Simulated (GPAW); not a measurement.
# Monolayer T-PtS2, strain +1 %: surface electronic structure

How far below the vacuum do the levels of monolayer T-PtS2, strain +1 % lie, and where along the normal do they sit? Spin–orbit coupling is left out of the bands unless a step names it.

Calculated with GPAW 26.7.0; DFT, PBEsol, PAW datasets of GPAW, plane waves, scalar-relativistic.

## 1. The structure

The cell holds 3 atoms: 2 S and 1 Pt. Cell: a = 3.579 Å, b = 3.579 Å, c = 17.288 Å, α = 90.0°, β = 90.0°, γ = 120.0°. It derives from PtS2. How the cell was made: sheets cut from a layered crystal; 1 sheet; biaxial strain (%): 1. Regions: L1, 1 atom (1 S); L2, 1 atom (1 Pt); L3, 1 atom (1 S). Vacuum lies along c.

Coordinates:

```cif
data_structure
_symmetry_space_group_name_H-M 'P 1'
_symmetry_Int_Tables_number 1
_cell_length_a 3.5786
_cell_length_b 3.5786
_cell_length_c 17.2876
_cell_angle_alpha 90.000
_cell_angle_beta 90.000
_cell_angle_gamma 120.000
_cell_volume 191.73
loop_
_atom_site_label
_atom_site_type_symbol
_atom_site_fract_x
_atom_site_fract_y
_atom_site_fract_z
_atom_site_occupancy
S1 S 0.33333 0.66667 0.56616 1
Pt2 Pt 0.00000 0.00000 0.50000 1
S3 S 0.66667 0.33333 0.43384 1
```

## 2. Relaxation

Levels and vacuum steps follow bond lengths, so the atoms are relaxed first.

Input file run.py:

```python
import json
import numpy as np
from ase import Atoms
from ase.parallel import paropen
from gpaw import GPAW, PW, FermiDirac, Mixer, MixerDif, setup_paths
from ase.constraints import FixAtoms
from ase.optimize import BFGS

setup_paths.insert(0, '.')
atoms = Atoms(['S', 'Pt', 'S'],
              cell=[[3.578632, 0.0, 0.0], [-1.789316, 3.099186, 0.0], [0.0, 0.0, 17.287615]],
              scaled_positions=[[0.333333, 0.666667, 0.566163], [0.0, 0.0, 0.5], [0.666667, 0.333333, 0.433837]],
              pbc=(True, True, True))
params = dict(mode=PW(420),
              xc='PBEsol',
              kpts={'size': (6, 6, 1), 'gamma': True},
              occupations=FermiDirac(0.02),
              nbands=-8,
              maxiter=200,
              txt='gs.txt',
              mixer=Mixer(0.05, 8, 80))
atoms.calc = calc = GPAW(**params)
opt = BFGS(atoms, trajectory='relax.traj', logfile='relax.log')
done = opt.run(fmax=0.03, steps=45)
atoms.get_potential_energy()
ef = calc.get_fermi_level()
nk, ns = len(calc.get_ibz_k_points()), calc.get_number_of_spins()
out = dict(free=atoms.get_potential_energy(force_consistent=True), ef=ef, nel=calc.get_number_of_electrons(), cell=atoms.cell[:], frac=atoms.get_scaled_positions(wrap=False),
           eig=[[calc.get_eigenvalues(k, s) for k in range(nk)] for s in range(ns)], forces=atoms.get_forces(apply_constraint=False), done=bool(done))
out['v'] = calc.get_electrostatic_potential().mean(axis=(0, 1))
with paropen('out.json', 'w') as f:
    json.dump(out, f, default=lambda a: a.tolist())
```

Started as:

```console
> gpaw-setup -f PBEsol S > setup.log
> gpaw-setup -f PBEsol Pt > setup.log
> OMP_NUM_THREADS=1 mpirun -n 2 gpaw python run.py > run.log
```

Numbers of over 12 decimals in the logs are rounded to 6 here.

The program printed:

```text
__  _  _
 | _ |_)|_||  |
 |__||  | ||/\| - 26.7.0

units:  Angstrom and eV
cores:  2
OpenMP: True

Versions:

Paths:
        _gpaw.cpython-312-x86_64-linux-gnu.so

Git-hashes:

OMP_NUM_THREADS: 1

Environment variables:
  GPAW_CPUPY:          False
  GPAW_DEBUG:          False
  GPAW_MPI_BACKEND:    cgpaw
  GPAW_MPI_OPTIONS:    None
  GPAW_NO_C_EXTENSION: False
  GPAW_NO_GPU_MPI:     False
  GPAW_TRACE:          False
  GPAW_USE_GPUS:       False

Input parameters:
  mode=PW(ecut=420.0),
  kpts=MonkhorstPack(size=(6, 6, 1), gamma=True),
  maxiter=200,
  mixer=Pulay(name='pulay', nmaxold=8, beta=0.05, weight=80, sigma=0.015, g_ss=None),
  nbands=-8,
  occupations=Occupations(name='fermi-dirac', width=0.02, fixmagmom=False),
  xc=XC(name='PBEsol')

Diagonalizing LCAO Hamiltonian
Converting LCAO to pw mode

         S

       Pt   S

Atoms  # Å, Bohr magnetons
|   | symbol |         x |        y |        z |    initial magnetic moments |
|---|--------|-----------|----------|----------|-----------------------------|
| 0 |      S | -0.000002 | 2.066125 | 9.787608 | ( 0.0000,  0.0000,  0.0000) |
| 1 |     Pt |  0.000000 | 0.000000 | 8.643807 | ( 0.0000,  0.0000,  0.0000) |
| 2 |      S |  1.789318 | 1.033061 | 7.500007 | ( 0.0000,  0.0000,  0.0000) |

Unit cell  # Å
| periodic |         x |        y |         z |   lengths |     angles |
|----------|-----------|----------|-----------|-----------|------------|
|      yes |  3.578632 | 0.000000 |  0.000000 |  3.578632 |  90.000000 |
|      yes | -1.789316 | 3.099186 |  0.000000 |  3.578632 |  90.000000 |
|      yes |  0.000000 | 0.000000 | 17.287615 | 17.287615 | 120.000002 |

Number of symmetries: 2
Symmetry operations  # r_c * U_cc + t_c -> r_c
|   | kind |            matrix            |
|---|------|------------------------------|
| 0 |  E   |  1, 0, 0,  0, 1, 0,  0, 0, 1 |
| 1 |  i   | -1, 0, 0,  0,-1, 0,  0, 0,-1 |

BZ-sampling:
  Number of BZ points: 36
  Number of IBZ points: 20

  Monkhorst-Pack size: [6, 6, 1]
  Monkhorst-Pack shift: [0.083333, 0.083333, 0.0]

K-points  # in reciprocal-cell coordinates
|     |                                coordinates |     weight |
|-----|--------------------------------------------|------------|
|   0 | (  0.00000000,   0.00000000,   0.00000000) | 0.02777778 |
|   1 | (  0.00000000,   0.16666667,   0.00000000) | 0.05555556 |
|   2 | (  0.00000000,   0.33333333,   0.00000000) | 0.05555556 |
|   3 | (  0.00000000,   0.50000000,   0.00000000) | 0.02777778 |
|   4 | (  0.16666667,  -0.33333333,   0.00000000) | 0.05555556 |
|   5 | (  0.16666667,  -0.16666667,   0.00000000) | 0.05555556 |
|   6 | (  0.16666667,   0.00000000,   0.00000000) | 0.05555556 |
|   7 | (  0.16666667,   0.16666667,   0.00000000) | 0.05555556 |
|   8 | (  0.16666667,   0.33333333,   0.00000000) | 0.05555556 |
|   9 | (  0.16666667,   0.50000000,   0.00000000) | 0.05555556 |
| ... |                                            |            |
|  19 | (  0.50000000,   0.50000000,   0.00000000) | 0.02777778 |

Plane wave coefficients: 3792
Cutoff: 420.0 eV

Spin-components: 1 (collinear spins)
Bands:           22
Projectors:      16
Spin-degeneracy: 2
Datatype:        complex128

  Storage: CPU
  Wave functions: 25_872_000 bytes (12_936_000 per core)
  Projectors: 27_048_000 bytes (13_524_000 per core)

Parallelization:
  kpt:    2
  domain: 1
  band:   1

Density:
  Valence electrons: 28.0
  Components: 1
  Grid points: [18 18 84]
  Charge: 0.0  # |e|

Potential:
  Grid points: [18 18 84]

species:
  S:
    name:    Sulfur
    Z:       16.0
    valence: 6
    core:    10
    charge:  0.0  # [|e|]
    compensation charges:
      type: gauss
      rc: 0.24  # [Å]
      lmax: 2
    cutoffs:
      filter: 1.77  # [Å]
      core: 1.66  # [Å]
    projectors
    | kind |    occ | energy [eV] | rcut [Å] |
    |------|--------|-------------|----------|
    |   3s |  2.000 |     -17.192 |    0.974 |
    |   3p |  4.000 |      -6.978 |    0.979 |
    |    s |        |      10.020 |    0.974 |
    |    p |        |      20.234 |    0.979 |
    |    d |        |       0.000 |    0.900 |

    Using partial waves for S as LCAO basis

  Pt:
    name:    Platinum
    Z:       78.0
    valence: 16
    core:    62
    charge:  0.0  # [|e|]
    compensation charges:
      type: gauss
      rc: 0.41  # [Å]
      lmax: 2
    cutoffs:
      filter: 2.26  # [Å]
      core: 2.26  # [Å]
    projectors
    | kind |    occ | energy [eV] | rcut [Å] |
    |------|--------|-------------|----------|
    |   6s |  1.000 |      -5.666 |    1.307 |
    |   5p |  6.000 |     -56.073 |    1.371 |
    |   6p |  0.000 |      -0.783 |    1.371 |
    |   5d |  9.000 |      -6.179 |    1.307 |
    |    s |        |      21.545 |    1.307 |
    |    d |        |      21.032 |    1.307 |

    Using partial waves for Pt as LCAO basis

Reference energy: -521915.989661  # eV

eigensolver:
  PPCG
  Converge bands: occupied
  niter=2

density mixing:
  Pulay-Mixer
  Linear mixing parameters: 0.05
  Old densities: 8
  Fourier metric: weight=80, sigma=0.015

occupation numbers:
  Fermi-Dirac:
    width: 0.0200  # eV

poisson solver:
  ecut: 3360.0  # eV

xc functional:
  name: PBEsol with 2 nearest neighbor stencil

Initialization done in: 2.392 s

convergence criteria:
- Maximum [total energy] change in last 3 cyles: 0.0005 eV / valence electron
- Maximum integral of absolute [dens]ity change: 0.0001 electrons / valence electron
- Maximum integral of absolute [eigenst]ate change: 4e-08 eV^2 / valence electron
maximum number of iterations: 200

SCF iterations
|iter     |     time |      energy | eigst |  dens |
|---------|----------|-------------|-------|-------|
|iter:   1|          |  -18.645789 | +0.35 |       |
|iter:   2|          |  -18.128359 | -1.21 | -1.05 |
|iter:   3|          |  -17.222957 | -0.94 | -1.12 |
|iter:   4|          |  -17.181008 | -2.30 | -1.46 |
|iter:   5|          |  -17.116079 | -2.54 | -1.52 |
|iter:   6|          |  -17.119507 | -2.52 | -2.02 |
|iter:   7|          |  -17.104677 | -2.88 | -2.03 |
|iter:   8|          |  -17.104757 | -4.29 | -2.90 |
|iter:   9|          |  -17.104886c| -4.49 | -2.99 |
|iter:  10|          |  -17.104903c| -5.13 | -3.47 |
|iter:  11|          |  -17.104920c| -5.37 | -3.66 |
|iter:  12|          |  -17.104925c| -5.81 | -3.99 |
|iter:  13|          |  -17.104926c| -6.48 | -4.37c|
|iter:  14|          |  -17.104927c| -6.33 | -4.43c|
|iter:  15|          |  -17.104928c| -7.14 | -5.14c|
|iter:  16|          |  -17.104928c| -7.40c| -5.30c|

Converged in 16 steps
SCF loop duration: 18.799 s (1.175 s/step)
[...]
|iter:   4|          |  -17.115906c| -5.20 | -3.06 |
|iter:   5|          |  -17.115619c| -4.76 | -3.27 |
|iter:   6|          |  -17.115550c| -5.05 | -3.30 |
|iter:   7|          |  -17.115541c| -6.15 | -3.65 |
|iter:   8|          |  -17.115538c| -6.62 | -3.80 |
|iter:   9|          |  -17.115539c| -7.88c| -4.47c|

Converged in 9 steps
SCF loop duration: 11.029 s (1.225 s/step)
Energy contributions relative to reference atoms: (reference = -521915.989661)

Energy contributions:
  Kinetic:           0.876552
  Coulomb:          -3.472803
  Zero:             -0.440050
  External:          0.000000
  Xc:              -14.079238
  Entropy:          -0.000000
  Spinorbit:         0.000000
  ----------------------------
  Free energy:     -17.115539
  Extrapolated:    -17.115539

dipole moment: (-6.213497, -10.762092, 0.000383)  # |e|*Ang

Fermi level: -1.451
Eigenvalues  # (at kpt = [0.000, 0.000, 0.000])
| band index |      eig [eV] | occ [0-2] |
|------------|---------------|-----------|
[...]
|        ... |               |           |
[...]
Gap: 1.986 eV
Transition (v -> c):
  (s=0, k=4, n=13, [0.17, -0.33, 0.00]) -> (s=0, k=6, n=14, [0.17, 0.00, 0.00])
Direct/indirect transitions are different
Direct gap: 2.013 eV
Transition at: (s=0, k=7, n=13, [0.17, 0.17, 0.00])

Forces  # eV/Ang
|        x |        y |        z |
|----------|----------|----------|
|  0.00003 | -0.00008 |  0.52822 |  # S    0
|  0.00000 |  0.00000 |  0.00000 |  # Pt   1
| -0.00003 |  0.00008 | -0.52822 |  # S    2

Force computation time: 0.093  # s

         S

       Pt   S

Atoms  # Å, Bohr magnetons
|   | symbol |         x |         y |        z |    initial magnetic moments |
|---|--------|-----------|-----------|----------|-----------------------------|
| 0 |      S |  0.000001 |  2.066117 | 9.839593 | ( 0.0000,  0.0000,  0.0000) |
| 1 |     Pt | -0.000000 | -0.000000 | 8.643807 | ( 0.0000,  0.0000,  0.0000) |
| 2 |      S |  1.789315 |  1.033069 | 7.448022 | ( 0.0000,  0.0000,  0.0000) |

Unit cell  # Å
| periodic |         x |        y |         z |   lengths |     angles |
|----------|-----------|----------|-----------|-----------|------------|
|      yes |  3.578632 | 0.000000 |  0.000000 |  3.578632 |  90.000000 |
|      yes | -1.789316 | 3.099186 |  0.000000 |  3.578632 |  90.000000 |
|      yes |  0.000000 | 0.000000 | 17.287615 | 17.287615 | 120.000002 |

Initialization done in: 0.258 s

convergence criteria:
- Maximum [total energy] change in last 3 cyles: 0.0005 eV / valence electron
- Maximum integral of absolute [dens]ity change: 0.0001 electrons / valence electron
- Maximum integral of absolute [eigenst]ate change: 4e-08 eV^2 / valence electron
maximum number of iterations: 200

SCF iterations
|iter     |     time |      energy | eigst |  dens |
|---------|----------|-------------|-------|-------|
|iter:   1|          |  -17.198156 | -1.82 |       |
|iter:   2|          |  -17.184368 | -3.63 | -1.99 |
|iter:   3|          |  -17.148850 | -2.78 | -2.06 |
|iter:   4|          |  -17.144359 | -3.79 | -2.36 |
|iter:   5|          |  -17.137698c| -3.33 | -2.60 |
|iter:   6|          |  -17.136485c| -3.52 | -2.60 |
|iter:   7|          |  -17.135910c| -4.08 | -2.85 |
|iter:   8|          |  -17.135800c| -5.27 | -3.10 |
|iter:   9|          |  -17.135801c| -6.42 | -3.80 |
|iter:  10|          |  -17.135799c| -6.93 | -3.82 |
|iter:  11|          |  -17.135799c| -7.42c| -4.45c|

Converged in 11 steps
SCF loop duration: 12.953 s (1.178 s/step)
Energy contributions relative to reference atoms: (reference = -521915.989661)

Energy contributions:
  Kinetic:          -4.058513
  Coulomb:           0.558636
  Zero:             -0.424253
  External:          0.000000
  Xc:              -13.211670
  Entropy:          -0.000000
  Spinorbit:         0.000000
  ----------------------------
  Free energy:     -17.135799
  Extrapolated:    -17.135799

dipole moment: (-6.207387, -10.751508, 0.000161)  # |e|*Ang

Fermi level: -2.039
Eigenvalues  # (at kpt = [0.000, 0.000, 0.000])
| band index |      eig [eV] | occ [0-2] |
|------------|---------------|-----------|
[...]
|        ... |               |           |
[...]
Gap: 1.984 eV
Transition (v -> c):
  (s=0, k=7, n=13, [0.17, 0.17, 0.00]) -> (s=0, k=5, n=14, [0.17, -0.17, 0.00])
Direct/indirect transitions are different
Direct gap: 2.061 eV
Transition at: (s=0, k=5, n=13, [0.17, -0.17, 0.00])

Forces  # eV/Ang
|        x |        y |        z |
|----------|----------|----------|
| -0.00001 | -0.00005 | -0.04259 |  # S    0
|  0.00000 |  0.00000 |  0.00000 |  # Pt   1
|  0.00001 |  0.00005 |  0.04259 |  # S    2

Force computation time: 0.096  # s

         S

       Pt   S

Atoms  # Å, Bohr magnetons
|   | symbol |         x |        y |        z |    initial magnetic moments |
|---|--------|-----------|----------|----------|-----------------------------|
| 0 |      S |  0.000001 | 2.066117 | 9.836398 | ( 0.0000,  0.0000,  0.0000) |
| 1 |     Pt | -0.000000 | 0.000000 | 8.643807 | ( 0.0000,  0.0000,  0.0000) |
| 2 |      S |  1.789315 | 1.033069 | 7.451217 | ( 0.0000,  0.0000,  0.0000) |

Unit cell  # Å
| periodic |         x |        y |         z |   lengths |     angles |
|----------|-----------|----------|-----------|-----------|------------|
|      yes |  3.578632 | 0.000000 |  0.000000 |  3.578632 |  90.000000 |
|      yes | -1.789316 | 3.099186 |  0.000000 |  3.578632 |  90.000000 |
|      yes |  0.000000 | 0.000000 | 17.287615 | 17.287615 | 120.000002 |

Initialization done in: 0.285 s

convergence criteria:
- Maximum [total energy] change in last 3 cyles: 0.0005 eV / valence electron
- Maximum integral of absolute [dens]ity change: 0.0001 electrons / valence electron
- Maximum integral of absolute [eigenst]ate change: 4e-08 eV^2 / valence electron
maximum number of iterations: 200

SCF iterations
|iter     |     time |      energy | eigst |  dens |
|---------|----------|-------------|-------|-------|
|iter:   1|          |  -17.136279c| -4.09 |       |
|iter:   2|          |  -17.136200c| -5.89 | -3.11 |
|iter:   3|          |  -17.135997c| -4.99 | -3.19 |
|iter:   4|          |  -17.135970c| -6.04 | -3.49 |
|iter:   5|          |  -17.135934c| -5.66 | -3.74 |
|iter:   6|          |  -17.135924c| -6.02 | -3.74 |
|iter:   7|          |  -17.135924c| -7.63c| -4.14c|

Converged in 7 steps
SCF loop duration: 8.264 s (1.181 s/step)
Energy contributions relative to reference atoms: (reference = -521915.989661)

Energy contributions:
  Kinetic:          -3.730664
  Coulomb:           0.292833
  Zero:             -0.425676
  External:          0.000000
  Xc:              -13.272417
  Entropy:          -0.000000
  Spinorbit:         0.000000
  ----------------------------
  Free energy:     -17.135924
  Extrapolated:    -17.135924

dipole moment: (-6.208077, -10.752704, -0.001399)  # |e|*Ang

Fermi level: -2.039
Eigenvalues  # (at kpt = [0.000, 0.000, 0.000])
| band index |      eig [eV] | occ [0-2] |
|------------|---------------|-----------|
[...]
|        ... |               |           |
[...]
|         14 |         0.556 |     0.000 |
|         15 |         0.557 |     0.000 |
|         16 |         2.773 |     0.000 |
|         17 |         3.007 |     0.000 |
|         18 |         3.611 |     0.000 |
|         19 |         3.869 |     0.000 |
|         20 |         5.131 |     0.000 |
|         21 |         5.662 |     0.000 |

Gap: 1.985 eV
Transition (v -> c):
  (s=0, k=7, n=13, [0.17, 0.17, 0.00]) -> (s=0, k=5, n=14, [0.17, -0.17, 0.00])
Direct/indirect transitions are different
Direct gap: 2.059 eV
Transition at: (s=0, k=4, n=13, [0.17, -0.33, 0.00])

Forces  # eV/Ang
|        x |        y |        z |
|----------|----------|----------|
| -0.00001 | -0.00002 | -0.02189 |  # S    0
|  0.00000 |  0.00000 |  0.00000 |  # Pt   1
|  0.00001 |  0.00002 |  0.02189 |  # S    2

Force computation time: 0.097  # s
```

Wall time 57 s (2 MPI ranks of Intel Xeon at 2.80GHz (Skylake/Cascade Lake), shared host).

The steps of the relaxation:

```
step  energy less that of the first step (eV)  largest force (eV/Å)
   1                                   0.0000                0.6412
   2                                  -0.0106                0.5282
   3                                  -0.0309                0.0426
   4                                  -0.0310                0.0219
```

The atoms that moved most (Å):

```
atom     dx     dy      dz  length
  S1  0.000  0.000   0.049   0.049
  S3  0.000  0.000  -0.049   0.049
```

The relaxed structure:

```xyz
3
Lattice="3.5786 0.0000 0.0000 -1.7893 3.0992 0.0000 0.0000 0.0000 17.2876" Properties=species:S:1:pos:R:3
S     0.0000    2.0661    9.8364
Pt    0.0000    0.0000    8.6438
S     1.7893    1.0331    7.4512
```

A gap read on the k-mesh alone can miss the band edges.

This step gave:

* free energy: -17.14 eV
* Fermi energy: -2.039 eV
* gap on the k-mesh: 1.985 eV
* ionisation potential, upper face: 6.335 eV
* upper vacuum level less the lowest empty level (Kohn–Sham affinity): 4.350 eV
* ionisation potential, lower face: 6.335 eV

The relaxation ends 10 meV an atom lower, with a reported largest force of 0.022 eV/Å.

[end of part 1 of 3]

[Logs are printed without paths, hosts, clocks, repeated set-up lines and the standing remarks that a program may print on its own settings, such as how far it seeks lower states.]

[Hosts, paths, dates, database ids (printed as entryN), source tags and the programs' standing remarks are cut or masked in the printed files.]

[Maps of the electrostatic potential energy from the unnamed code leave out the sawtooth potential of an applied field or a dipole correction, so their vacuum need not be flat; work functions include it.]
